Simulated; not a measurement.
```yaml
crystal:
  lattice:
    - [3.67926, 2.12422, 3.38648]
    - [-3.67926, 2.12422, 3.38648]
    - [0.00000, -4.24844, 3.38648]
  atoms:
    - { symbol: Te, position: [0.72913, 0.72913, 0.72913] }
    - { symbol: Te, position: [0.27087, 0.27087, 0.27087] }
    - { symbol: Mg, position: [0.23514, 0.76486, 0.50000] }
    - { symbol: Mg, position: [0.76486, 0.50000, 0.23514] }
    - { symbol: Mg, position: [0.50000, 0.23514, 0.76486] }
```

What reflectivity and colour does the program, PBE, independent particles, without spin-orbit coupling, line width 0.1 eV (Gaussian), carrier damping 0.1 eV give for this metal?

Reflectivity along the first axis:

```
E (eV)  R (%)
  1.00   61.1
  1.25   57.6
  1.50   55.6
  1.75   53.7
  2.00   40.1
  2.25   28.1
  2.50   18.6
  2.75   15.7
  3.00   23.7
  3.25   29.9
  3.50   34.8
  3.75   37.6
  4.00   29.8
  4.25   35.4
  4.50   39.7
  4.75   41.8
  5.00   44.5
```

The colour is orange: CIE x = 0.393, y = 0.384, luminous reflectivity 31 % under D65, from the mean over the axes. The mesh is 6×6×6, and the carriers' damping is typed.

Note: cells built here by substitution need not match a known phase.

Wall times of the underlying runs (PBE, Mg3Te2, 5 atoms, cutoff 420 eV), all on 2 threads of Arm Neoverse V2, shared host:

| run | k-mesh | dense mesh | wall time |
| --- | --- | --- | --- |
| cell relaxation | 5×5×5 | – | 41 s |
| SCF and bands | 4×4×4 | – | 13 s |
| SCF and optical response | 6×6×6 | 6×6×6 | 5.7 min |

[Logs are printed without paths, hosts, clocks, repeated set-up lines and the standing remarks that a program may print on its own settings, such as how far it seeks lower states.]
